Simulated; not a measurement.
**CaF2 (Fm-3m): least direct gap against volume**

The cell of CaF2 (Fm-3m) is scaled evenly and the response computed anew at each volume, on one mesh. The atoms keep their fractional positions.

It takes space group Fm-3m (No. 225, cubic). The conventional cell has a = 5.462 Å, b = 5.462 Å, c = 5.462 Å, α = 90.00°, β = 90.00°, γ = 90.00°. Around Ca on site a lie 8 F at 2.37 Å. F on site c has 4 Ca at 2.37 Å as nearest neighbours.

Method: PBE, independent particles, k-mesh 8×8×8 with interpolation inside its cells, Gaussian parameter 0.1 eV.

Launch of the response step: `dft run input.yaml --threads 4 --pin off --max-ram 8192MiB --backend cpu --events-out ev --progress --plain --runs-dir out`. The series took 31 s in all, on 4 threads of Arm Neoverse V1 (shared host).

| V/V₀ | V (Å³, primitive cell) | least direct gap (eV) |
| --- | --- | --- |
| 0.94 | 38.29 | ? |
| 0.96 | 39.11 | 7.810 |
| 0.98 | 39.92 | 7.681 |
| 1.00 | 40.74 | 7.556 |
| 1.02 | 41.55 | 7.436 |
| 1.04 | 42.37 | 7.320 |
| 1.06 | 43.18 | 7.207 |

For small changes the quantity should be close to linear in ln V.

Working, on the rows shown:

| x = ln(V/V₀) | y = least direct gap |
| --- | --- |
| -0.040822 | 7.81 |
| -0.0202027 | 7.681 |
| 0 | 7.556 |
| 0.0198026 | 7.436 |
| 0.0392207 | 7.32 |
| 0.0582689 | 7.207 |

Means: x̄ = 0.0093779, ȳ = 7.5017. Σ(x − x̄)(y − ȳ) = -0.04181, Σ(x − x̄)² = 0.006873. Slope = -0.04181 / 0.006873 = -6.083; intercept = ȳ − slope · x̄ = 7.5587. The line misses the rows shown by at most 0.003 eV.

Problem. Predict the last column of the withheld row from the fit.

Solution. At x = -0.061875 the line gives y = 7.9351 eV. The run gave 7.944 eV, so the extrapolation is off by 0.0089 eV, 1.2 % of the range in the table.

Between the rows on either side of x = 0 the slope is (7.436 − 7.681) / (0.019803 − (-0.020203)) = -6.124. That is a volume deformation potential of -6.1 eV: the least direct gap on this mesh widens by 61 meV for each per cent of compression. PBE gaps are as a rule too small.
